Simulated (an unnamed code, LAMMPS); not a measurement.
# Amorphous poly(propylene oxide) (as short chains C35O12H72) at 300 K (238 atoms): cheaper and dearer calculations compared

Aim: see how far forces, energy, pressure and gap of amorphous poly(propylene oxide) (as short chains C35O12H72) at 300 K (238 atoms) move when the settings change, and what each change costs. A setting counts as converged where the r.m.s. difference of forces stays under 1 % of the r.m.s. force.

Main program and level: unnamed code; Kohn-Sham DFT, PBE+D4, PAW (set soft_2), plane waves.

**1. Starting point**

The cell holds 238 atoms: 70 C, 24 O and 144 H. Its edges and angles: a = 13.152 Å, b = 13.152 Å, c = 13.152 Å, α = 90.0°, β = 90.0°, γ = 90.0°. 2 poly(propylene oxide) chains of 11 units with methyl end groups placed at random, at 1 g/cm³; overlaps pushed apart, then 20 ps at 800 K with MMFF94 bonds, angles, torsions, charges and radii (Halgren, J. Comput. Chem. 17, 490 (1996)) in harmonic and 12-6 forms. Snapshot after 30 ps at 300 K and fixed volume.

What the set-up can't give: The network of contacts between molecules at the start is that of the classical potential that made the cell, and needn't be the one that DFT or experiment would give. The density was typed from a rule of thumb and may lie off the real one at this temperature. Only the Γ point is sampled in the main run, in a cell whose shortest periodic width is 13 Å.

**2. How the cell was made**

A classical potential supplies the starting structure, since it reaches far longer times than DFT.

This step: classical MD, MMFF94 bonds, angles, torsions, charges and radii (Halgren, J. Comput. Chem. 17, 490 (1996)) in harmonic and 12-6 forms; charges of ions scaled by 0.8 (LAMMPS 22 Jul 2025 - Update 4).

in.lmp

```
# amorphous poly(propylene oxide)
units real
atom_style full
boundary p p p
bond_style harmonic
angle_style harmonic
dihedral_style opls
improper_style harmonic
special_bonds lj 0 0 0.5 coul 0 0 0.75
read_data data.lmp
neigh_modify delay 0 every 1 check yes one 4000
comm_modify cutoff 12.0
timestep 0.5
thermo_style custom step time temp pe press density
thermo_modify norm yes
# push overlapping molecules apart
pair_style soft 2.6
pair_coeff * * 0.0
variable a equal ramp(1,60)
fix ad all adapt 1 pair soft a * * v_a
velocity all create 800 865062 mom yes dist gaussian
fix lim all nve/limit 0.03
fix lan all langevin 800 800 50 865063 zero yes
thermo 1000
run 3000 post no
unfix ad
pair_style lj/cut/coul/long 9.0
pair_modify mix arithmetic tail yes
pair_coeff 1 1 0.0678 3.3680   # C
pair_coeff 2 2 0.0763 3.0430   # O
pair_coeff 3 3 0.0216 2.5400   # H
kspace_style pppm 1.0e-4
thermo 100
minimize 1e-5 1e-3 300 3000
# [... 15 lines left out ...]
compute msd all msd com yes
thermo 7500
fix md all nvt temp 300 300 100
run 30000 post no
print "== T300: mean square displacement over the hold $(c_msd[4]:%.2f) A^2"
unfix md
uncompute msd
write_dump all custom T300.dump id type xs ys zs modify sort id
```

Run with:

```
> lmp -in in.lmp -log none -nocite
```

Numbers of over 12 decimals in the logs are rounded to 6 here.

Log:

```text
LAMMPS (22 Jul 2025 - Update 4)
Reading data file ...
  orthogonal box = (0 0 0) to (13.15162 13.15162 13.15162)
  238 atoms
  orthogonal box = (0 0 0) to (13.15162 13.15162 13.15162)
  236 bonds
  444 angles
  540 dihedrals
   Step          Time           Temp          PotEng         Press         Density
         0   0              800            1.2394028     -2855.1753      0.99999893
      1000   500            657.98381      3.4477124      40450.441      0.99999893
      2000   1000           621.94243      3.6440413      63817.132      0.99999893
      3000   1500           563.34473      3.6918082      58998.659      0.99999893
[... 30 lines left out ...]
   Step          Time           Temp          PotEng         Press         Density
[... 4 lines left out ...]
   Step          Time           Temp          PotEng         Press         Density
[... 2 lines left out ...]
     52500   51500          294.50836      2.4259968     -48.186027      0.99999893
     60000   59000          291.48783      2.4804784     -1733.742       0.99999893
     67500   66500          310.09736      2.4692586     -834.57783      0.99999893
     72000   71000          291.71041      2.4353916      5463.4664      0.99999893
== T300: mean square displacement over the hold 2.75 A^2
```

The input also reads data.lmp (atoms, bonds and types; not printed here).

**3. Plane-wave single point**

The first run fixes the reference, at a cutoff of 420 eV.

input.yaml

```yaml
crystal:
  lattice:
    - [13.15162, 0.0, 0.0]
    - [0.0, 13.15162, 0.0]
    - [0.0, 0.0, 13.15162]
  atoms:
    - { symbol: C, position: [0.62157, 0.9022, 0.15631] }
    - { symbol: O, position: [0.66088, 0.80306, 0.17122] }
    - { symbol: C, position: [0.71021, 0.7667, 0.0824] }
    - { symbol: C, position: [0.78129, 0.67177, 0.10068] }
    - { symbol: C, position: [0.87498, 0.7101, 0.1643] }
    - { symbol: O, position: [0.82166, 0.63139, 0.00381] }
    - { symbol: C, position: [0.87628, 0.53592, 0.02475] }
    - { symbol: C, position: [0.87689, 0.48383, 0.92222] }
    - { symbol: C, position: [0.9338, 0.54819, 0.84637] }
    - { symbol: O, position: [0.93113, 0.38548, 0.92231] }
    - { symbol: C, position: [0.87208, 0.30913, 0.9636] }
    - { symbol: C, position: [0.93305, 0.21433, 0.96213] }
    - { symbol: C, position: [0.02131, 0.22236, 0.03618] }
    - { symbol: O, position: [0.86294, 0.12932, 0.9914] }
    - { symbol: C, position: [0.90024, 0.03195, 0.96175] }
    - { symbol: C, position: [0.85005, 0.98608, 0.87229] }
    - { symbol: C, position: [0.73453, 0.01588, 0.86314] }
    - { symbol: O, position: [0.86555, 0.88062, 0.87082] }
    - { symbol: C, position: [0.97078, 0.85097, 0.85099] }
    - { symbol: C, position: [0.01186, 0.87253, 0.74339] }
    - { symbol: C, position: [0.10871, 0.81117, 0.72502] }
    - { symbol: O, position: [0.02577, 0.97645, 0.73406] }
    - { symbol: C, position: [0.05353, 0.00622, 0.63131] }
    - { symbol: C, position: [0.08758, 0.11676, 0.63475] }
    - { symbol: C, position: [0.15941, 0.13409, 0.72163] }
    - { symbol: O, position: [0.99732, 0.17689, 0.64112] }
    - { symbol: C, position: [0.0197, 0.28532, 0.63218] }
    - { symbol: C, position: [0.92574, 0.34569, 0.61054] }
    - { symbol: C, position: [0.83265, 0.31905, 0.67854] }
    - { symbol: O, position: [0.89572, 0.34177, 0.50422] }
    - { symbol: C, position: [0.81786, 0.41078, 0.47614] }
    - { symbol: C, position: [0.78878, 0.38731, 0.3632] }
    [... 200 atom lines left out ...]
    - { symbol: H, position: [0.40605, 0.18302, 0.36939] }
    - { symbol: H, position: [0.47398, 0.14513, 0.47919] }
    - { symbol: H, position: [0.37278, 0.22364, 0.49591] }
    - { symbol: H, position: [0.35368, 0.98769, 0.6923] }
    - { symbol: H, position: [0.41856, 0.95892, 0.57368] }
    - { symbol: H, position: [0.44169, 0.07002, 0.6303] }
kpoints:
  mp_grid: { grid: [1, 1, 1] }
hamiltonian:
  xc: pbe
  dispersion: d4
scf:
  occupations: { method: fixed }
output:
  forces: true
  stress: true
  populations: true
  dos:
    method: { smearing: { sigma: 0.08 } }
    de: 0.1
    projected: { site_lists: { C: [C], H: [H], O: [O] } }
  eigenvalues: true
  write_density: true
  write_potential: true
  volumetric_format: npy
  elf: true
```

Run with:

```
> dft run input.yaml --threads 4 --pin off --max-ram 8192MiB --backend cpu --events-out ev --progress --plain --runs-dir out
```

Log:

```text
Engine: dft, aarch64-unknown-linux-gnu
Pseudopotentials: kind: paw
Pseudopotential: C, paw, valence charge 4, recommended cutoff 420 eV (normal), C.paw
Pseudopotential: O, paw, valence charge 6, recommended cutoff 420 eV (normal), O.paw
Pseudopotential: H, paw, valence charge 1, recommended cutoff 420 eV (normal), H.paw
[... 5 lines on functional and potentials left out ...]
Crystal: 238 atoms, lattice volume = 2274.771 Å³
Basis set: ecut = 420 eV, 44299 PW (Γ), exchange–correlation on 180×180×180 points (8 copies of the dense FFT grid, shifted against one another)
Bands: 522, of which v1, the nominal top of the filled ones, is band 284 counted from 1 (283 counted from 0)
Symmetry: 1 space group operations
Space group: P1 (ITA 1), of the structure as read, at distance tolerance 1.3e-4 Å
k-points: 1
[... 7 lines on functional and potentials left out ...]
Initial density: superposition of atomic densities (neutral atoms: chi_scale 0, normalization atom), corrected by the library's trained network
Initial wavefunctions: pseudopotential atomic-orbital guess
Functional: x = pbe(κ = 0.804, μ = 0.219515), c = pbe(β = 0.066725)
SCF iter   1: F=—  HF=-33477.267416 eV  |F-HF|=—  |Δ(HF+E_count)|=         —  Δρ=5.08e-3  dr2=7.23e-1  ethr=1.77e-3  ⟨swp⟩=4.0  Hψ=1771  notcnv=0  defer=234
preconditioner: auto → Resta (q_TF=auto, 2.165 Å⁻¹)  ε∞=2.3  [insulator: Δε(μ)=4.646 eV  Ē_g=16.308 eV  n_scr=388 (ndim 8)  ℏωp=18.6 eV  f_vac=0.243  ε∞_Penn≈2.3]
SCF iter   2: F=—  HF=-33477.192009 eV  |F-HF|=—  |Δ(HF+E_count)|=   7.54e-2  Δρ=2.75e-3  dr2=1.73e-1  ethr=1.27e-4  ⟨swp⟩=2.0  Hψ=639  notcnv=0  defer=236
SCF iter   3: F=—  HF=-33477.221626 eV  |F-HF|=—  |Δ(HF+E_count)|=   2.96e-2  Δρ=1.36e-3  dr2=4.87e-2  ethr=3.04e-5  ⟨swp⟩=3.0  Hψ=582  notcnv=0  defer=236
SCF iter   4: F=—  HF=-33477.221568 eV  |F-HF|=—  |Δ(HF+E_count)|=   5.85e-5  Δρ=3.68e-4  dr2=4.98e-3  ethr=8.57e-6  ⟨swp⟩=3.0  Hψ=581  notcnv=0  defer=236
SCF iter   5: F=—  HF=-33477.223079 eV  |F-HF|=—  |Δ(HF+E_count)|=   1.51e-3  Δρ=1.44e-4  dr2=6.26e-4  ethr=8.77e-7  ⟨swp⟩=3.0  Hψ=563  notcnv=0  defer=236
SCF iter   6: F=—  HF=-33477.223138 eV  |F-HF|=—  |Δ(HF+E_count)|=   5.89e-5  Δρ=5.61e-5  dr2=7.83e-5  ethr=1.10e-7  ⟨swp⟩=3.0  Hψ=562  notcnv=0  defer=236
SCF iter   7: F=—  HF=-33477.223717 eV  |F-HF|=—  |Δ(HF+E_count)|=   5.80e-4  Δρ=3.44e-5  dr2=2.36e-5  ethr=1.38e-8  ⟨swp⟩=2.0  Hψ=808  notcnv=0  defer=236
SCF iter   8: F=—  HF=-33477.223708 eV  |F-HF|=—  |Δ(HF+E_count)|=   9.53e-6  Δρ=8.98e-6  dr2=2.06e-6  ethr=4.15e-9  ⟨swp⟩=2.0  Hψ=579  notcnv=0  defer=236
SCF iter   9: F=—  HF=-33477.223706 eV  |F-HF|=—  |Δ(HF+E_count)|=   1.76e-6  Δρ=2.99e-6  dr2=2.62e-7  ethr=3.62e-10  ⟨swp⟩=2.0  Hψ=576  notcnv=0  defer=236
SCF iter  10: F=-33477.223706 eV  HF=-33477.223706 eV  |F-HF|=8.12e-8  |Δ(HF+E_count)|=   2.77e-7  Δρ=1.88e-6  dr2=7.45e-8  ethr=1.76e-11  ⟨swp⟩=22.0  Hψ=4732  notcnv=0
SCF 1 converged in 10 iterations: F = -33477.223706 eV  dr2 = 7.45e-8
  greatest PAW one-centre occupation: 0.866 electrons in one spin orbital (limit 2), on the O atom at site 152 (counted from 0), in its partial waves of l = 0
WARN: The input density's exchange-correlation potential varies sharply where the density is thin. Do not read a vacuum level from v_tot or v_xc, or from such a field of the output density. On a cell that repeats whose density bears no net charge and no dipole along the vacuum's axis use v_es (v_loc + v_h of the components); [...]
SCF converged after 10 iterations
Free energy (F): -33477.223706 eV
Harris-Foulkes:  -33477.223706 eV  (|F-HF|=8.12e-8)
Internal energy: -33477.223706 eV  (E = F + TS)
E sigma→0 (E₀):  -33477.223706 eV
Fermi energy:    -0.420446 eV
--- Per-component energies (eV) ---
  E_band       = -4354.509760
  E_kinetic    = 12644.888702
  E_local      = -44787.841633  (includes V_loc(G=0)·N_el)
  E_nonlocal   = 3296.964321
  E_hartree    = 17022.474424
  E_xc         = -6445.280906
  E_vxc        = -8113.548994  (∫ρ·V_xc dr)
  E_paw        = -10833.658103  (= ΣΔE_a)
  E_vpaw       = -1439.776438  (= ΣTr[D̂ρ^β])
  E_aug_tail   = -0.142135  (compensation charges beyond the density's cutoff)
  E_ewald      = -4363.818099
  E_disp       = -10.810277  (pairwise vdW)
  E_smearing   = -0.000000  (= −TS)
  E_closure    = 0.000000  (closes the sum)
  Σ components = -33477.223706   (vs F -33477.223706, Δ=0.00e0)
--- Forces (eV/Å), atoms counted from 1 ---
  atom   1  C     -1.62466932    -0.90261734     1.27301611
  atom   2  O     -0.51863186    -1.41051727     0.24760633
  atom   3  C      1.02067596    -0.46711381    -0.55227969
  atom   4  C      0.88601756     1.17580577     0.40234441
  atom   5  C     -0.59413544     0.13978310    -1.57245152
  atom   6  O     -0.83368651    -0.51374613     1.74548400
  atom   7  C     -1.43528033     0.47356163    -1.08404154
  atom   8  C     -0.24948283    -0.42005719    -1.03483671
  atom   9  C      0.56158017    -0.20919057    -0.01666754
  atom  10  O     -0.34136123     2.14864113    -0.24327569
  atom  11  C      0.09092666    -0.67707436    -0.14923523
  atom  12  C     -0.21272997    -0.95302128     2.91619353
  atom  13  C      0.63949749    -0.53774598     0.82509638
  atom  14  O      0.64260243     0.81103545    -0.00392201
[...]
atom 237  H      0.44870631    -1.87057315    -0.92313506
  atom 238  H      0.43544590     0.42430679     0.53541902
  max |Σ_I F_I| component: 1.11e-4 eV/Å
--- Stress (GPa, compression-positive) ---
        1.845590       0.191343       0.177532
        0.191343       2.018077       0.311325
        0.177532       0.311325       1.855863
  P = ⅓ Tr σ = 1.9065 GPa (19.065 kbar)
--- Band table (eV) ---
  k-point 0: bands = ["-21.5884", "-21.4807", "-21.4258", "-21.3979", [... 506 levels ...], "11.5845", "11.6487", "11.6596", "11.6868", "11.7045", "11.7227", "11.7349", "11.7723", "11.8047", "11.8295", "11.8804", "11.8874"]
--- Löwdin populations: 238 sites ---
  site symbol       q [e]
     0      C      4.2119
     1      O      6.3391
     2      C      4.0530
[...]
237      H      0.8174
  spilling = 0.012590 (of n_electrons = 568.000000)
```

Wall time 52 s (4 threads of Arm Neoverse V2, shared host); peak memory 3.2 GiB.

The program notes that the exchange-correlation potential is rough where the density is thin.

Numbers from this run:

```
free energy                                      : -33477.2237 eV
free energy per atom                             : -140.6606 eV/atom
SCF cycles                                       : 10
pressure                                         : 1.907 GPa
r.m.s. force component                           : 0.8679 eV/Å
longest force                                    : 4.621 eV/Å
Fermi energy                                     : -0.4204 eV
gap (highest filled to lowest empty level) : 4.406 eV
spilling of the projection                       : 0.01259
```

The r.m.s. force component of 0.87 eV/Å and the pressure of 1.9 GPa set the scale for the differences below.

**4. Cutoff 500 eV**

A higher cutoff tests whether the basis of the reference is converged. It goes from 420 to 500 eV.

input.yaml, as its differences from that of step 3:

```diff
@@ -23,5 +23,3 @@
   eigenvalues: true
-  write_density: true
-  write_potential: true
-  volumetric_format: npy
-  elf: true
+basis:
+  ecutwfc: "500 eV"
```

Log:

```text
[...]
Crystal: 238 atoms, lattice volume = 2274.771 Å³
Basis set: ecut = 500 eV, 57747 PW (Γ), exchange–correlation on 192×192×192 points (8 copies of the dense FFT grid, shifted against one another)
Bands: 522, of which v1, the nominal top of the filled ones, is band 284 counted from 1 (283 counted from 0)
Symmetry: 1 space group operations
[...]
k-points: 1
[...]
SCF iter   1: F=—  HF=-33477.923045 eV  |F-HF|=—  |Δ(HF+E_count)|=         —  Δρ=5.16e-3  dr2=7.28e-1  ethr=1.77e-3  ⟨swp⟩=4.0  Hψ=1771  notcnv=0  defer=234
[...]
SCF iter   9: F=—  HF=-33477.883304 eV  |F-HF|=—  |Δ(HF+E_count)|=   1.88e-6  Δρ=3.00e-6  dr2=2.62e-7  ethr=3.64e-10  ⟨swp⟩=2.0  Hψ=576  notcnv=0  defer=236
SCF iter  10: F=-33477.883304 eV  HF=-33477.883304 eV  |F-HF|=8.54e-8  |Δ(HF+E_count)|=   2.85e-7  Δρ=1.95e-6  dr2=7.87e-8  ethr=1.76e-11  ⟨swp⟩=17.0  Hψ=3712  notcnv=0
SCF 1 converged in 10 iterations: F = -33477.883304 eV  dr2 = 7.87e-8
[...]
SCF converged after 10 iterations
Free energy (F): -33477.883304 eV
[...]
Internal energy: -33477.883304 eV  (E = F + TS)
E sigma→0 (E₀):  -33477.883304 eV
Fermi energy:    -0.421125 eV
[...]
Σ components = -33477.883304   (vs F -33477.883304, Δ=0.00e0)
--- Forces (eV/Å), atoms counted from 1 ---
  atom   1  C     -1.62596921    -0.89512045     1.27019146
  atom   2  O     -0.51888207    -1.41006875     0.24842251
  atom   3  C      1.02040243    -0.46133316    -0.56048479
  atom   4  C      0.88107769     1.16819964     0.40594795
[...]
atom 238  H      0.42933356     0.41721190     0.53380313
  max |Σ_I F_I| component: 1.17e-4 eV/Å
--- Stress (GPa, compression-positive) ---
        1.832651       0.185536       0.178957
        0.185536       1.999289       0.311968
        0.178957       0.311968       1.838325
  P = ⅓ Tr σ = 1.8901 GPa (18.901 kbar)
--- Band table (eV) ---
[...]
--- Löwdin populations: 238 sites ---
  site symbol       q [e]
     0      C      4.2118
     1      O      6.3386
     2      C      4.0531
[...]
237      H      0.8175
  spilling = 0.012596 (of n_electrons = 568.000000)
```

Elapsed: 61 s, on 4 threads; peak memory 4 GiB; 4 min of CPU time.

Forces differ from the reference by 4.9 meV/Å r.m.s., 0.57 % of their size, within a tolerance of 1 %; the energy by -2.8 meV/atom.

**5. RPW86 exchange with PBE correlation+rVV10**

The model changes to rPW86 exchange with PBE correlation+rVV10: the semilocal functional is swapped along with the treatment of dispersion, so the differences belong to both.

This step: Kohn-Sham DFT, rPW86 exchange with PBE correlation+rVV10, PAW (set soft_2), plane waves (unnamed code).

input.yaml, as its differences from that of step 4:

```diff
@@ -10,4 +10,4 @@
 hamiltonian:
-  xc: pbe
-  dispersion: d4
+  xc: { exchange: rpw86, correlation: pbe }
+  dispersion: rvv10
 scf:
@@ -23,3 +23 @@
   eigenvalues: true
-basis:
-  ecutwfc: "500 eV"
```

Log:

```text
[...]
Crystal: 238 atoms, lattice volume = 2274.771 Å³
Basis set: ecut = 420 eV, 44299 PW (Γ), exchange–correlation on 200×200×200 points (8 copies of the dense FFT grid, shifted against one another)
Bands: 522, of which v1, the nominal top of the filled ones, is band 284 counted from 1 (283 counted from 0)
Symmetry: 1 space group operations
[...]
k-points: 1
[... 4 lines on functional and potentials left out ...]
rVV10 density: all electrons in the spheres
[...]
SCF iter   1: F=—  HF=-33821.159947 eV  |F-HF|=—  |Δ(HF+E_count)|=         —  Δρ=8.36e-3  dr2=1.12e0  ethr=1.77e-3  ⟨swp⟩=4.0  Hψ=1767  notcnv=0  defer=234
[...]
SCF iter  10: F=—  HF=-33820.908977 eV  |F-HF|=—  |Δ(HF+E_count)|=   6.12e-6  Δρ=2.30e-6  dr2=1.41e-7  ethr=1.19e-10  ⟨swp⟩=3.0  Hψ=618  notcnv=0  defer=236
SCF iter  11: F=-33820.908979 eV  HF=-33820.908979 eV  |F-HF|=4.69e-7  |Δ(HF+E_count)|=   1.60e-6  Δρ=7.17e-7  dr2=2.20e-8  ethr=1.76e-11  ⟨swp⟩=18.0  Hψ=3653  notcnv=0
SCF 1 converged in 11 iterations: F = -33820.908979 eV  dr2 = 2.20e-8
[...]
SCF converged after 11 iterations
Free energy (F): -33820.908979 eV
[...]
Internal energy: -33820.908979 eV  (E = F + TS)
E sigma→0 (E₀):  -33820.908979 eV
Fermi energy:    -0.561420 eV
[...]
Σ components = -33820.908979   (vs F -33820.908979, Δ=0.00e0)
--- Forces (eV/Å), atoms counted from 1 ---
  atom   1  C     -1.74889415    -0.58544528     1.26673990
  atom   2  O     -0.53787785    -1.57309063     0.48236493
  atom   3  C      1.10190824    -0.52821177    -0.80664638
  atom   4  C      0.70715900     1.20796179     0.59657660
[...]
atom 238  H      0.43941564     0.42261638     0.54021500
  max |Σ_I F_I| component: 9.90e-5 eV/Å
--- Stress (GPa, compression-positive) ---
        2.328712       0.038659       0.113302
        0.038658       2.636228       0.319668
        0.113301       0.319668       2.369437
  P = ⅓ Tr σ = 2.4448 GPa (24.448 kbar)
--- Band table (eV) ---
[...]
--- Löwdin populations: 238 sites ---
  site symbol       q [e]
     0      C      4.1954
     1      O      6.3406
     2      C      4.0398
[...]
237      H      0.8219
  spilling = 0.012609 (of n_electrons = 568.000000)
```

Wall time 67 s (4 threads); peak memory 3.8 GiB; 4.3 min of CPU time.

Keys that differ from the reference: hamiltonian.dispersion = "rvv10", hamiltonian.xc removed, hamiltonian.xc.correlation = "pbe" and hamiltonian.xc.exchange = "rpw86".

Forces differ from the reference by 99 meV/Å r.m.s., 11 % of their size; the pressure by +0.54 GPa and the gap by -0.29 eV.

(Part 1 of 3 ends here.)

[Logs are printed without paths, hosts, clocks, repeated set-up lines and the standing remarks that a program may print on its own settings, such as how far it seeks lower states.]

[Hosts, paths, dates, database ids (printed as entryN), source tags and the programs' standing remarks are cut or masked in the printed files.]

[The MMFF94 radii named for the starting cell were scaled by 0.96; in molecules described by MMFF94, hydrogen bound to N, O or S took a small fixed 12-6 site in their place.]
